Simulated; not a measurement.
## Angle-resolved view of monolayer Bi2Te2S

Aim: the bands that angle-resolved photoemission would see on monolayer Bi2Te2S, and the vacuum level.

Calculated with an electronic-structure code; DFT, PBEsol, plane-wave PAW, default files, scalar-relativistic, in the first sound run; inputs show where later runs differ.

## (1) The starting structure

The structure is trigonal, space group R3m (No. 160). The conventional cell has a = 4.317 Å, b = 4.317 Å, c = 30.168 Å, α = 90.00°, β = 90.00°, γ = 120.00°. Nearest to Bi lie 3 S at 2.81 Å and 3 Te at 3.24 Å. Nearest to Bi lie 6 Te at 3.06 to 3.31 Å. Nearest to Te lie 3 Bi at 3.06 Å. Nearest to Te lie 6 Bi at 3.24 to 3.31 Å. Nearest to S lie 3 Bi at 2.81 Å. Farther neighbours and most contacts between anions are not listed.

## (2) The crystal that the slab is cut from

The crystal itself, as given and without relaxation, is the reference for what the surface changes.

input.yaml reads:

```yaml
crystal:
  lattice:
    - [2.1584051215, 1.2461557779, 10.0561645489]
    - [-2.1584051215, 1.2461557779, 10.0561645489]
    - [0.0, -2.4923115558, 10.0561645489]
  atoms:
    - { symbol: Bi, position: [0.406365, 0.406365, 0.406365] }
    - { symbol: Bi, position: [0.599054, 0.599054, 0.599054] }
    - { symbol: Te, position: [0.20698, 0.20698, 0.20698] }
    - { symbol: Te, position: [0.004634, 0.004634, 0.004634] }
    - { symbol: S, position: [0.782966, 0.782966, 0.782966] }
kpoints:
  mp_grid: { grid: [6, 6, 6] }
scf:
  occupations: { method: fermi_dirac, width: 0.02 }
  n_extra_bands: 4
hamiltonian:
  xc: pbesol
  pseudopotentials: { kind: paw }
output:
  forces: true
  stress: true
```

On the command line:

```bash
$ dft run input.yaml --threads 4 --pin off --max-ram 8192MiB --backend cpu --events-out ev --progress --plain --runs-dir out
```

Numbers of over 12 decimals in the logs are rounded to 6 here.

What it wrote:

```text
basis.fft_grid_basis auto: the FFT boxes are laid along the combinations [[1, 0, -1], [0, 1, -1], [0, 0, 1]] of the cell's own vectors, 4.317, 4.317 and 10.360 Å long. The dense box has 30×30×72 points. Along the cell's own vectors, as sized, it would have 72×72×72, 5.76 times as many. Of the 6 symmetry operations that the crystal satisfies within crystal.symmetry.tolerance (time reversal apart; of a slab, those that [...]
scf.n_extra_bands = 4 over 34 filled bands (N_el = 68.0): the run solves 38 bands
Engine: dft, x86_64-unknown-linux-gnu
Pseudopotentials: kind: paw
Pseudopotential: Bi, paw, valence charge 15, recommended cutoff 420 eV (normal), Bi.paw
Pseudopotential: Te, paw, valence charge 16, recommended cutoff 420 eV (normal), Te.paw
Pseudopotential: S, paw, valence charge 6, recommended cutoff 420 eV (normal), S.paw
Functional definition: PBEsol
  exchange = pbesol_x
  correlation = pbesol_c
Crystal: 5 atoms, lattice volume = 162.289 Å³
Basis set: ecut = 420 eV, 3165 PW (Γ), FFT grids on a1−a3, a2−a3, a3, exchange–correlation on 60×60×144 points (8 copies of the dense FFT grid, shifted against one another)
Bands: 38, of which v1, the nominal top of the filled ones, is band 34 counted from 1 (33 counted from 0)
Symmetry: 6 space group operations
Space group: R3m (ITA 160), of the structure as read, at distance tolerance 5.5e-5 Å
k-points: 32 of 216 (time reversal used)
Non-local potential: Bi, projectors of the file, l = 0: 2, l = 1: 2, l = 2: 2, l = 3: 2
Non-local potential: Te, projectors of the file, l = 0: 2, l = 1: 2, l = 2: 2, l = 3: 2
Non-local potential: S, projectors of the file, l = 0: 2, l = 1: 2, l = 2: 2
PAW form: soft (Blöchl's): semilocal exchange-correlation on the pseudo side does not see the compensation charge
PAW frozen core: Bi, regenerated for the run's functional, and the local potential with it (the file was generated under x = pbe(κ = 0.804, μ = 0.219515), c = pbe(β = 0.066725))
PAW frozen core: Te, regenerated for the run's functional, and the local potential with it (the file was generated under x = pbe(κ = 0.804, μ = 0.219515), c = pbe(β = 0.066725))
PAW frozen core: S, regenerated for the run's functional, and the local potential with it (the file was generated under x = pbe(κ = 0.804, μ = 0.219515), c = pbe(β = 0.066725))
PAW one-centre angular grid: Bi, 590 points (default); XC on 64 Gauss nodes
PAW one-centre angular grid: Te, 590 points (default); XC on 64 Gauss nodes
PAW one-centre angular grid: S, 110 points (default); XC on 64 Gauss nodes
Initial density: superposition of atomic densities (neutral atoms: chi_scale 0, normalization atom), corrected by the library's trained network
Initial wavefunctions: pseudopotential atomic-orbital guess
Functional: x = pbesol(κ = 0.804, μ = 0.123457), c = pbesol(β = 0.046)
SCF iter   1: F=—  HF=-39173.083545 eV  |F-HF|=—  |Δ(HF+E_count)|=         —  Δρ=2.85e-3  dr2=2.74e-2  ethr=1.77e-3  ⟨swp⟩=7.6  Hψ=5058  notcnv=0
preconditioner: auto → Resta (q_TF=auto, 2.360 Å⁻¹)  ε∞=5.4  [insulator: Δε(μ)=0.748 eV  Ē_g=7.369 eV  σ=0.020 eV  W_gap=1.00  n_scr=36 (ndim 8)  ℏωp=15.4 eV  f_vac=0.019  D(μ)=0.00/eV (n_scr^D=0)  ε∞_Penn≈5.4]
SCF iter   2: F=—  HF=-39173.074065 eV  |F-HF|=—  |Δ(HF+E_count)|=   9.48e-3  Δρ=1.25e-3  dr2=4.29e-3  ethr=4.04e-5  ⟨swp⟩=3.5  Hψ=2387  notcnv=0
SCF iter   3: F=—  HF=-39173.073319 eV  |F-HF|=—  |Δ(HF+E_count)|=   7.46e-4  Δρ=4.73e-4  dr2=8.09e-4  ethr=6.31e-6  ⟨swp⟩=2.6  Hψ=2205  notcnv=0
SCF iter   4: F=—  HF=-39173.073277 eV  |F-HF|=—  |Δ(HF+E_count)|=   4.13e-5  Δρ=2.02e-4  dr2=9.65e-5  ethr=1.19e-6  ⟨swp⟩=2.0  Hψ=1427  notcnv=0
SCF iter   5: F=—  HF=-39173.073321 eV  |F-HF|=—  |Δ(HF+E_count)|=   4.37e-5  Δρ=6.64e-5  dr2=1.37e-5  ethr=1.42e-7  ⟨swp⟩=2.0  Hψ=1533  notcnv=0
SCF iter   6: F=—  HF=-39173.073325 eV  |F-HF|=—  |Δ(HF+E_count)|=   4.02e-6  Δρ=2.32e-5  dr2=1.51e-6  ethr=2.01e-8  ⟨swp⟩=2.0  Hψ=1630  notcnv=0
SCF iter   7: F=—  HF=-39173.073326 eV  |F-HF|=—  |Δ(HF+E_count)|=   1.33e-6  Δρ=9.26e-6  dr2=2.58e-7  ethr=2.23e-9  ⟨swp⟩=2.0  Hψ=1673  notcnv=0
SCF iter   8: F=-39173.073327 eV  HF=-39173.073327 eV  |F-HF|=1.01e-8  |Δ(HF+E_count)|=   1.20e-7  Δρ=2.98e-6  dr2=3.39e-8  ethr=1.47e-10  ⟨swp⟩=5.0  Hψ=4924  notcnv=0
SCF 1 converged in 8 iterations: F = -39173.073327 eV  dr2 = 3.39e-8
  greatest PAW one-centre occupation: 0.998 electrons in one spin orbital (limit 2), on the Te atom at site 2 (counted from 0), in its partial waves of l = 2
SCF converged after 8 iterations
Free energy (F): -39173.073327 eV
Harris-Foulkes:  -39173.073327 eV  (|F-HF|=1.01e-8)
Internal energy: -39173.073327 eV  (E = F + TS)
E sigma→0 (E₀):  -39173.073327 eV
Fermi energy:    8.254047 eV
--- Per-component energies (eV) ---
  E_band       = -787.897566
  E_kinetic    = 1067.454150
  E_local      = -6276.336597  (includes V_loc(G=0)·N_el)
  E_nonlocal   = 540.101280
  E_hartree    = 2901.602828
  E_xc         = -642.530198
  E_vxc        = -582.478753  (∫ρ·V_xc dr)
  E_paw        = -30771.907214  (= ΣΔE_a)
  E_vpaw       = -1339.841503  (= ΣTr[D̂ρ^β])
  E_aug_tail   = -0.001301  (compensation charges beyond the density's cutoff)
  E_ewald      = -5992.447359
  E_core_change = 0.991084  (= ΣΔE_core)
  E_smearing   = -0.000000  (= −TS)
  E_closure    = -0.000000  (closes the sum)
  Σ components = -39173.073327   (vs F -39173.073327, Δ=0.00e0)
--- Forces (eV/Å), atoms counted from 1 ---
  atom   1  Bi     0.00000000    -0.00000000    -0.05181214
  atom   2  Bi     0.00000000    -0.00000000     0.00166023
  atom   3  Te     0.00000000    -0.00000000     0.15650212
  atom   4  Te     0.00000000     0.00000000    -0.00882674
  atom   5  S      0.00000000     0.00000000    -0.09754777
  max |Σ_I F_I| component: 2.43e-5 eV/Å
--- Stress (GPa, compression-positive) ---
       -2.240563       0.000000       0.000000
        0.000000      -2.240563       0.000000
        0.000000       0.000000      -2.181879
  P = ⅓ Tr σ = -2.2210 GPa (-22.210 kbar)
```

Run time: 1.5 s. Hardware: 4 threads of AMD EPYC 9B45 (Zen 5), shared host; peak memory 0.58 GiB; 5.4 s of CPU time.

Reading the cycles: dr2 is the Hartree energy of the density residual (eV), the measure of convergence; HF is the Harris–Foulkes estimate of the energy, which meets the free energy F at convergence.

Numbers from this step:

* free energy: -39173.0733 eV
* Fermi energy: 8.254 eV
* gap by band count: 0.7702 eV
* symmetry operations: 6
* pressure: -2.221 GPa

The largest force, 0.16 eV/Å, shows that the atoms would still move at this level, mesh and basis. At -2.2 GPa the cell is away from the equilibrium volume of this level: left free, it would shrink.

## (3) Relaxation

System of this step: Bi2Te2S. The cell holds 5 atoms: 1 S, 2 Bi and 2 Te. Cell: a = 4.317 Å, b = 4.317 Å, c = 22.320 Å, α = 90.0°, β = 90.0°, γ = 120.0°. It derives from Bi2Te2S. How the cell was made: sheets cut from a layered crystal; 1 sheet. Regions: L1, 1 atom (1 S); L2, 1 atom (1 Bi); L3, 1 atom (1 Te); rest, 2 atoms (1 Bi and 1 Te). Vacuum lies along c.

The cut or typed positions aren't at rest, and spectra shift with geometry, so the relaxation comes first. A dipole correction cancels the field between unlike faces. A dispersion term is on.

input.yaml reads:

```yaml
crystal:
  lattice:
    - [4.316810243, 0.0, 0.0]
    - [-2.158405121, 3.738467334, 0.0]
    - [0.0, 0.0, 22.3204654327]
  atoms:
    - { symbol: S, position: [0.333333333, 0.666666667, 0.663985501] }
    - { symbol: Bi, position: [0.0, 0.0, 0.605504627] }
    - { symbol: Te, position: [0.666666667, 0.333333333, 0.513057874] }
    - { symbol: Bi, position: [0.333333333, 0.666666667, 0.415408785] }
    - { symbol: Te, position: [0.0, 0.0, 0.336014499] }
kpoints:
  mp_grid: { grid: [6, 6, 1] }
scf:
  occupations: { method: fermi_dirac, width: 0.02 }
  n_extra_bands: 8
hamiltonian:
  xc: pbesol
  pseudopotentials: { kind: paw }
  dispersion: d3bj
output:
  forces: true
  write_potential: true
  volumetric_format: []
efield:
  axis: 3
  dipole_correction: true
relax:
  f_tol: 0.03
  max_steps: 45
```

What it wrote:

```text
[...]
Crystal: 5 atoms, lattice volume = 360.213 Å³
Basis set: ecut = 420 eV, 6981 PW (Γ), exchange–correlation on 60×60×300 points (8 copies of the dense FFT grid, shifted against one another)
Bands: 42, of which v1, the nominal top of the filled ones, is band 34 counted from 1 (33 counted from 0)
Symmetry: 6 space group operations
[...]
k-points: 7 of 36 (time reversal used)
[...]
SCF iter   1: F=—  HF=-39174.388245 eV  |F-HF|=—  |Δ(HF+E_count)|=         —  Δρ=2.44e-3  dr2=8.57e-2  ethr=1.77e-3  p=-0.101 e·Å  D=-5.08e-2 V/Å  ΔV_dip=1.13 eV  dr2_dipole=2.85e-2  V_vac-E_F(+/−)=5.87/4.74 eV  ⟨swp⟩=10.9  Hψ=1528  notcnv=0  defer=1
efield: sawtooth ramp at fractional position 0.9500 (placed from the atoms, in the widest stretch of the axis that holds none; the zero of the levels goes with the place), width 0.1000; the density the first Hamiltonian is built on has a dipole p = -0.101 e·Å; the dipole correction subtracts the counter field D = -5.08e-2 V/Å, which shifts the + side's vacuum level by +1.13 eV against the − side's; the planar-averaged density in the ramp window peaks in size at 2.0e-5 e/Å³
[...]
SCF iter   2: F=—  HF=-39174.426236 eV  |F-HF|=—  |Δ(HF+E_count)|=   3.80e-2  Δρ=2.99e-3  dr2=6.79e-1  ethr=1.26e-4  p=-0.034 e·Å  D=-1.71e-2 V/Å  ΔV_dip=0.38 eV  dr2_dipole=3.91e-1  V_vac-E_F(+/−)=5.56/5.18 eV  ⟨swp⟩=3.9  Hψ=500  notcnv=0  defer=11
[...]
SCF iter   7: F=-39174.377731 eV  HF=-39174.377729 eV  |F-HF|=1.78e-6  |Δ(HF+E_count)|=   9.65e-6  Δρ=3.20e-5  dr2=3.88e-6  ethr=3.31e-8  p=-0.094 e·Å  D=-4.72e-2 V/Å  ΔV_dip=1.05 eV  dr2_dipole=5.18e-8  V_vac-E_F(+/−)=5.91/4.85 eV  ⟨swp⟩=12.9  Hψ=2841  notcnv=0
SCF 1 converged in 7 iterations: F = -39174.377731 eV  dr2 = 3.88e-6
[...]
relax step   1: F+E_penalty+E_count = -39174.37773080 eV  Δ(F+E_penalty+E_count) = +0.000e0 eV  max|allowed force component| = 4.399e-1 eV/Å  Δτ_max = 0.0000 Å  (7 SCF iters, dr2 threshold 2.25e-5 eV, accepted)
[...]
iter 1 solved again at ethr=2.20e-4 eV; its pass at ethr=3.10e-3 eV (dr2=1.50e-1 eV) is discarded
SCF iter   1: F=—  HF=-39174.474322 eV  |F-HF|=—  |Δ(HF+E_count)|=         —  Δρ=3.43e-3  dr2=1.52e-1  ethr=2.20e-4  p=-0.094 e·Å  D=-4.72e-2 V/Å  ΔV_dip=1.05 eV  dr2_dipole=5.96e-2  V_vac-E_F(+/−)=5.93/4.88 eV  ⟨swp⟩=1.6  Hψ=1207  notcnv=0  defer=12
efield: sawtooth ramp at fractional position 0.9500 (handed on by an earlier solve), width 0.1000; the density the first Hamiltonian is built on has a dipole p = -0.094 e·Å; the dipole correction subtracts the counter field D = -4.72e-2 V/Å, which shifts the + side's vacuum level by +1.05 eV against the − side's; the planar-averaged density in the ramp window peaks in size at 1.4e-6 e/Å³
[...]
SCF iter   2: F=—  HF=-39174.557323 eV  |F-HF|=—  |Δ(HF+E_count)|=   8.30e-2  Δρ=4.53e-3  dr2=1.43e0  ethr=2.20e-4  p=0.009 e·Å  D=4.64e-3 V/Å  ΔV_dip=-0.10 eV  dr2_dipole=7.20e-1  V_vac-E_F(+/−)=5.32/5.42 eV  ⟨swp⟩=4.0  Hψ=436  notcnv=0  defer=12  recentre
[...]
SCF iter   7: F=-39174.457038 eV  HF=-39174.457040 eV  |F-HF|=2.19e-6  |Δ(HF+E_count)|=   3.01e-6  Δρ=4.81e-5  dr2=9.80e-6  ethr=1.78e-8  p=-0.063 e·Å  D=-3.17e-2 V/Å  ΔV_dip=0.71 eV  dr2_dipole=1.43e-6  V_vac-E_F(+/−)=5.73/5.02 eV  ⟨swp⟩=11.3  Hψ=2736  notcnv=0
SCF 2 converged in 7 iterations: F = -39174.457038 eV  dr2 = 9.80e-6
relax step   2: F+E_penalty+E_count = -39174.45703775 eV  Δ(F+E_penalty+E_count) = -7.931e-2 eV  max|allowed force component| = 1.725e-1 eV/Å  Δτ_max = 0.1960 Å  (7 SCF iters, dr2 threshold 1.21e-5 eV, accepted)
SCF iter   1: F=—  HF=-39174.462045 eV  |F-HF|=—  |Δ(HF+E_count)|=         —  Δρ=4.75e-4  dr2=6.70e-3  ethr=3.53e-5  p=-0.063 e·Å  D=-3.17e-2 V/Å  ΔV_dip=0.71 eV  dr2_dipole=2.92e-3  V_vac-E_F(+/−)=5.74/5.03 eV  ⟨swp⟩=4.4  Hψ=630  notcnv=0  defer=13
[...]
SCF iter   6: F=-39174.461120 eV  HF=-39174.461120 eV  |F-HF|=1.23e-7  |Δ(HF+E_count)|=   1.41e-7  Δρ=1.30e-5  dr2=5.28e-7  ethr=2.73e-9  p=-0.070 e·Å  D=-3.53e-2 V/Å  ΔV_dip=0.79 eV  dr2_dipole=1.36e-9  V_vac-E_F(+/−)=5.80/5.01 eV  ⟨swp⟩=12.0  Hψ=2455  notcnv=0
SCF 3 converged in 6 iterations: F = -39174.461120 eV  dr2 = 5.28e-7
relax step   3: F+E_penalty+E_count = -39174.46112023 eV  Δ(F+E_penalty+E_count) = -4.082e-3 eV  max|allowed force component| = 7.488e-3 eV/Å  Δτ_max = 0.0257 Å  (6 SCF iters, dr2 threshold 1.86e-6 eV, accepted)
[...]
SCF iter   5: F=-39174.461120 eV  HF=-39174.461120 eV  |F-HF|=2.88e-8  |Δ(HF+E_count)|=   2.33e-8  Δρ=1.04e-6  dr2=2.58e-8  ethr=1.47e-10  p=-0.070 e·Å  D=-3.53e-2 V/Å  ΔV_dip=0.79 eV  dr2_dipole=8.48e-9  V_vac-E_F(+/−)=5.80/5.01 eV  ⟨swp⟩=8.9  Hψ=1968  notcnv=0
SCF 4 converged in 5 iterations: F = -39174.461120 eV  dr2 = 2.58e-8
relax step   4: F+E_penalty+E_count = -39174.46112030 eV  Δ(F+E_penalty+E_count) = -6.985e-8 eV  max|allowed force component| = 7.439e-3 eV/Å  Δτ_max = 0.0000 Å  (5 SCF iters, accepted)
NSCF: frozen V_eff on 7 k-points
the band table was solved once a step of the walk had ended and its energy, with any forces and stress, was formed, with the checks that follow a solve (1713 applications of the Hamiltonian). They found nothing against the state; the energy, forces and stress were not computed again (output.eigenvalues in the input reference)
WARN: The output density's exchange-correlation potential varies sharply where the density is thin. Do not read a vacuum level from v_tot or v_xc, or from such a field of the output density. On a cell that repeats whose density bears no net charge and no dipole along the vacuum's axis use v_es (v_loc + v_h of the components); under efield.dipole_correction with no amplitude use v_es + v_field, which holds any externa [...]
SCF converged after 5 iterations
Free energy (F): -39174.461120 eV
[...]
Internal energy: -39174.461120 eV  (E = F + TS)
E sigma→0 (E₀):  -39174.461120 eV
Fermi energy:    0.666172 eV
Dipole field:    D = -0.035203 V/Å  (p = -0.070077 e·Å, saw-weighted, corrected)
Work function:   Φ+ = 5.7975 eV   Φ− = 5.0117 eV
Levels:          The Fermi level and band energies are counted from a zero that moves with the ramp; work functions are not
[...]
--- Forces (eV/Å), atoms counted from 1 ---
  atom   1  S      0.00000000    -0.00000000    -0.00349503
  atom   2  Bi     0.00000000     0.00000000    -0.00077744
  atom   3  Te     0.00000000    -0.00000000    -0.00743795
  atom   4  Bi     0.00000000    -0.00000000     0.00631074
  atom   5  Te    -0.00000000     0.00000000     0.00540711
  max |Σ_I F_I| component: 7.43e-6 eV/Å
--- Band table (eV; the first three rows and the last of 7) ---
  k-point 0: bands = [... 30 lower, -0.6421, -0.2799, -0.1443, -0.1443, 1.2027, 1.9185, 1.9185, 2.6586, ... 4 higher]
  k-point 1: bands = [... 30 lower, -0.7410, -0.3489, -0.1096, 0.0839, 1.5120, 2.3099, 2.3920, 2.9729, ... 4 higher]
  k-point 2: bands = [... 30 lower, -1.2097, -0.6040, -0.2645, -0.1959, 1.7123, 2.7182, 2.8913, 3.6078, ... 4 higher]
  k-point 6: bands = [... 30 lower, -1.9515, -0.8423, -0.1173, -0.0369, 2.6632, 2.8293, 2.9687, 4.7677, ... 4 higher]
--- Relaxed structure (4 steps of the walk, 4 accepted, 0 SCFs on fresh bases) ---
  F+E_penalty+E_count = -39174.46112030 eV   max|allowed force component| = 7.439e-3 eV/Å
  atoms:
    - { symbol: S, position: [0.333333, 0.666667, 0.656277] }
    - { symbol: Bi, position: [7.401486829111084e-18, -7.401486829111081e-18, 0.602096] }
    - { symbol: Te, position: [0.666667, 0.333333, 0.511348] }
    - { symbol: Bi, position: [0.333333, 0.666667, 0.420955] }
    - { symbol: Te, position: [7.401486829111084e-18, -7.401486829111081e-18, 0.343297] }
```

Run time: 3.4 s. Hardware: 4 threads; peak memory 0.76 GiB.

Step by step:

| step | energy less that of the first step (eV) | largest force component (eV/Å) |
| --- | --- | --- |
| 1 | 0.0000 | 0.4399 |
| 2 | -0.0793 | 0.1725 |
| 3 | -0.0834 | 0.0075 |
| 4 | -0.0834 | 0.0074 |

Forces are held to the 6 operations that the run works with; a distortion that breaks them can't arise in this run.

The atoms that moved most (Å):

| atom | dx | dy | dz | length |
| --- | --- | --- | --- | --- |
| S1 | 0.000 | 0.000 | -0.172 | 0.172 |
| Te5 | 0.000 | 0.000 | 0.163 | 0.163 |
| Bi4 | 0.000 | 0.000 | 0.124 | 0.124 |
| Bi2 | 0.000 | 0.000 | -0.076 | 0.076 |
| Te3 | 0.000 | 0.000 | -0.038 | 0.038 |

The relaxed structure:

```xyz
5
Lattice="4.3168 0.0000 0.0000 -2.1584 3.7385 0.0000 0.0000 0.0000 22.3205" Properties=species:S:1:pos:R:3
S     0.0000    2.4923   14.6484
Bi    0.0000    0.0000   13.4391
Te    2.1584    1.2462   11.4135
Bi    0.0000    2.4923    9.3959
Te    0.0000    0.0000    7.6625
```

This step gave:

| Property | Result |
| --- | --- |
| free energy | -39174.4611 eV |
| Fermi energy | 0.6662 eV |
| gap on the k-mesh | 1.119 eV |
| ionisation potential, upper face | 6.381 eV |
| upper vacuum level less the lowest empty level (Kohn–Sham affinity) | 5.262 eV |
| ionisation potential, lower face | 5.593 eV |

The relaxation ends 17 meV an atom lower, with a largest force component of 0.0074 eV/Å.

(Part 1 of 4 ends here.)

[Logs are printed without paths, hosts, clocks, repeated set-up lines and the standing remarks that a program may print on its own settings, such as how far it seeks lower states.]

[Hosts, paths, dates, database ids (printed as entryN), source tags and the programs' standing remarks are cut or masked in the printed files.]

[Maps of the electrostatic potential energy from the program leave out the sawtooth potential of an applied field or a dipole correction, so their vacuum need not be flat; work functions include it.]
